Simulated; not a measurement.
# ZrSe2 (P-3m1): converging the G0W0 gap, part 2 of 2

How do accuracy and time trade against each other in G0W0 on ZrSe2 (P-3m1)?

G0W0 on PBE, plane waves, PAW; PAW set soft_1. Known limits of the many-body steps: not at the basis limit; no spin-orbit coupling; coarse k mesh.

So far. Step 4 (485 empty bands, screening to 200 eV): Against the run with 6×6×4 mesh, 225 empty bands, screening to 120 eV, PAW set soft_1 files, the gap moves by +0.06 eV. Step 5 (Changing the k mesh: 6×6×2 mesh, 225 empty bands …): Against the run with 6×6×4 mesh, 225 empty bands, screening to 120 eV, PAW set soft_1 files, the gap moves by −0.008 eV.

### Step 6. Changing the frequency model: 6×6×4 mesh, 225 empty bands, screening to 120 eV, plasmon pole, PAW set soft_1 files

A plasmon pole stands in for the full frequency dependence of the screening; this run shows what that costs in accuracy.

File input.yaml:

```yaml
crystal:
  lattice:
    - [3.766, 0.0, 0.0]
    - [-1.883, 3.261452, 0.0]
    - [0.0, 0.0, 6.15]
  atoms:
    - { symbol: Zr, position: [0.0, 0.0, 0.0] }
    - { symbol: Se, position: [0.6666666667, 0.3333333333, 0.7419461872] }
    - { symbol: Se, position: [0.3333333333, 0.6666666667, 0.2580538128] }
kpoints:
  mp_grid: { grid: [6, 6, 4] }
hamiltonian:
  xc: pbe
  pseudopotentials: { kind: paw, paw: { folder: soft_1 } }
scf:
  occupations: { method: fixed }
gw:
  n_empty_bands: 225
  ecut_chi: 120
  qp_bands: [v2, c2]
  qp_kpoints: band_edges
  screening: { model: godby_needs }
```

Command:

```
dft run input.yaml --threads 3 --pin off --max-ram 92160MiB --backend cuda --events-out ev --progress --plain --runs-dir out --devices 1 --max-vram 13GiB
```

Numbers of over 12 decimals in the logs are rounded to 6 here.

Log:

```text
GPUs: using 1 of 1 available (devices: 1).
[...]
GPU FFT provider: cuFFT
GPU libraries: cuBLAS 13.8.2, cuFFT 12.4.0, cuSOLVER 12.3.4
Crystal: 3 atoms, lattice volume = 75.538 Å³
Basis set: ecut = 420 eV, 1473 PW (Γ)
Bands: 27, of which v1, the nominal top of the filled ones, is band 22 counted from 1 (21 counted from 0)
Symmetry: 12 space group operations
[...]
k-points: 24 of 144
[...]
1    24      9.8502   -10.5432    -5.0134   -15.9272  0.7791    10.2217    10.2207  root
[...]
23    21      6.7447   -17.8330     2.0735   -15.3171  0.7710     6.3000     6.3023  root
    23    22      6.7447   -17.8330     2.0735   -15.3171  0.7710     6.3000     6.3023  root
    23    23     10.6513   -10.1284    -5.6675   -16.2092  0.7742    11.0665    11.0646  root
    23    24     10.9213   -10.1288    -5.4197   -15.9232  0.7752    11.2974    11.2961  root
[key lines of the parts left out:]
SCF converged after 10 iterations
Free energy (F): -15126.060735 eV
Fermi energy:    8.837168 eV
```

It took 95 s on 1 × NVIDIA H100 80GB HBM3 (shared by 6 runs) with 3 threads of AMD EPYC 7R13 (Zen 3), shared host; peak memory 1.9 GiB; 3 min of CPU time.

This step gave:

* bands summed: 247
* plasmon-pole fit frequency: 28.34 eV
* RPA ε∞ on this mesh (eigenvalues): 8.177, 23.31, 23.31
* plane waves in the screening matrix: 233
* G0W0 gap on the mesh: 0.8290 eV
* k of the valence top: 0, 0, 0
* k of the conduction bottom: 0, -0.5, -0.5
* starting gap on the mesh: 0.1989 eV
* least direct G0W0 gap on the computed points: 1.822 eV

Against the run with 6×6×4 mesh, 225 empty bands, screening to 120 eV, PAW set soft_1 files, the gap moves by −0.06 eV.

### Step 7. Changing the files: 6×6×4 mesh, 225 empty bands, screening to 120 eV, hard PAW files

Other atomic data (hard PAW) test the pseudisation: the cutoff goes from 420 to 580 eV, with the same valence electrons.

This step: G0W0 on PBE, plane waves, PAW.

Changes to input.yaml since step 6:

```diff
@@ -13,3 +13,3 @@
   xc: pbe
-  pseudopotentials: { kind: paw, paw: { folder: soft_1 } }
+  pseudopotentials: { kind: paw, source: dft }
 scf:
@@ -21,2 +21,2 @@
   qp_kpoints: band_edges
-  screening: { model: godby_needs }
+  screening: { model: contour_deformation }
```

Log:

```text
GPUs: using 1 of 1 available (devices: 1).
[...]
GPU FFT provider: cuFFT
GPU libraries: cuBLAS 13.8.2, cuFFT 12.4.0, cuSOLVER 12.3.4
Crystal: 3 atoms, lattice volume = 75.538 Å³
Basis set: ecut = 580 eV, 2359 PW (Γ)
Bands: 27, of which v1, the nominal top of the filled ones, is band 22 counted from 1 (21 counted from 0)
Symmetry: 12 space group operations
[...]
k-points: 24 of 144
[...]
1    24     10.6036   -10.5443    -5.0200   -15.9290  0.7172    10.9732    10.9682  root
[...]
23    21      7.4973   -17.8317     2.1465   -15.3161  0.6966     7.1235     7.1282  root
    23    22      7.4973   -17.8317     2.1465   -15.3161  0.6966     7.1235     7.1282  root
    23    23     11.4049   -10.1264    -5.7179   -16.2067  0.6978    11.7734    11.7672  root
    23    24     11.6749   -10.1266    -5.4835   -15.9200  0.6943    11.9890    11.9848  root
[key lines of the parts left out:]
SCF converged after 10 iterations
Free energy (F): -15126.751463 eV
Fermi energy:    9.589552 eV
```

Elapsed: 58 s, on 1 × NVIDIA H100 80GB HBM3 (shared by 6 runs) with 3 threads; peak memory 1.5 GiB; 92 s of CPU time.

Numbers from this step:

```
bands summed                                 : 247
RPA ε∞ on this mesh (eigenvalues)            : 8.172, 23.30, 23.30
plane waves in the screening matrix          : 233
G0W0 gap on the mesh                         : 0.8891 eV
k of the valence top                         : 0, 0, 0
k of the conduction bottom                   : 0, -0.5, -0.5
starting gap on the mesh                     : 0.1996 eV
least direct G0W0 gap on the computed points : 1.846 eV
```

Against the run with 6×6×4 mesh, 225 empty bands, screening to 120 eV, PAW set soft_1 files, the gap moves by +0.0003 eV.

### Step 8. Convergence and cost

Times are wall times on 1 × NVIDIA H100 80GB HBM3 (shared by 6 runs) with 3 threads of AMD EPYC 7R13 (Zen 3), shared host, good to a factor of about two.

```csv
mesh,files,frequency,bands summed,cutoff (eV),start (eV),G0W0 (eV),time,host memory (GiB)
6×6×4,PAW set soft_1,contour deformation,101,60,0.199,0.744,22 s,1.1
6×6×4,PAW set soft_1,contour deformation,247,120,0.199,0.889,36 s,1.4
6×6×4,PAW set soft_1,contour deformation,507,200,0.199,0.946,65 s,2.4
6×6×2,PAW set soft_1,contour deformation,247,120,0.193,0.880,22 s,1.3
6×6×4,PAW set soft_1,plasmon pole,247,120,0.199,0.829,95 s,1.9
6×6×4,hard PAW,contour deformation,247,120,0.200,0.889,58 s,1.5
```

The parts of the quasiparticle energy at the two band edges (eV; QP = start + Σx + Σc − Vxc):

```csv
run,edge,start,Σx,Σc,Vxc,Z,QP
101 bands,valence top,8.84,-17.43,1.75,-15.63,0.74,8.79
101 bands,conduction bottom,9.04,-9.92,-4.01,-14.43,0.74,9.54
247 bands,valence top,8.84,-17.43,1.35,-15.63,0.74,8.39
247 bands,conduction bottom,9.04,-9.92,-4.26,-14.43,0.73,9.28
507 bands,valence top,8.84,-17.43,1.18,-15.63,0.74,8.22
507 bands,conduction bottom,9.04,-9.92,-4.38,-14.43,0.73,9.17
```

### Step 9. Results

```json
{
 "101 bands, 60 eV": "0.744 eV",
 "247 bands, 120 eV": "0.889 eV",
 "507 bands, 200 eV": "0.946 eV",
 "estimated limit in bands and cutoff": "1.00 eV",
 "mesh and start": "6×6×4, PBE"
}
```

What this shows: A line in one over the bands through the two highest rungs gives 1.00 eV, +0.05 eV from the top rung; the pair below gives 0.99 eV, in fair agreement. The rungs stand 0.26 eV (101 bands), 0.11 eV (247 bands) and 0.05 eV (507 bands) from it. From 101 to 507 bands the gap moves by +0.20 eV while the time grows 2.9-fold. Σc changes by −0.57 eV at the valence top and −0.37 eV at the conduction bottom, so the levels themselves move more than the gap between them. On the 6×6×2 mesh in place of 6×6×4 the gap differs by −0.01 eV, of which −0.01 eV is already in the start. The plasmon-pole model gives −0.06 eV against contour deformation, 9 % of the correction (the least direct gap moves by −0.03 eV), and saved no time in this program. Hard PAW files move the gap by +0.0003 eV at equal bands and cutoff, +0.001 eV of it in the start. The cheapest rung within 0.1 eV of this estimate is that with 507 bands (65 s). The 6×6×4 mesh is coarse for this cell (its supercell is 23 Å along the shortest edge). The RPA ε∞ on it, from the PBE start, is 8.18 and 23.29; such meshes misread the long-range screening, most where the gap is narrow. The many-body steps are scalar-relativistic: spin-orbit coupling is not in them.

[Paths, hosts, dates, memory and timing lines, banners, echoed tables and standing remarks are left out of the program output.]

[Logs are printed without paths, hosts, clocks, repeated set-up lines and the standing remarks that a program may print on its own settings, such as how far it seeks lower states.]

[Runs of the session that timed out or met a known fault of the program may be left out.]

[Cells called generated may have been cut or substituted from an entry of the Crystallography Open Database or the Materials Project.]

[Hosts, paths, dates, database ids (printed as entryN), source tags and the programs' standing remarks are cut or masked in the printed files.]
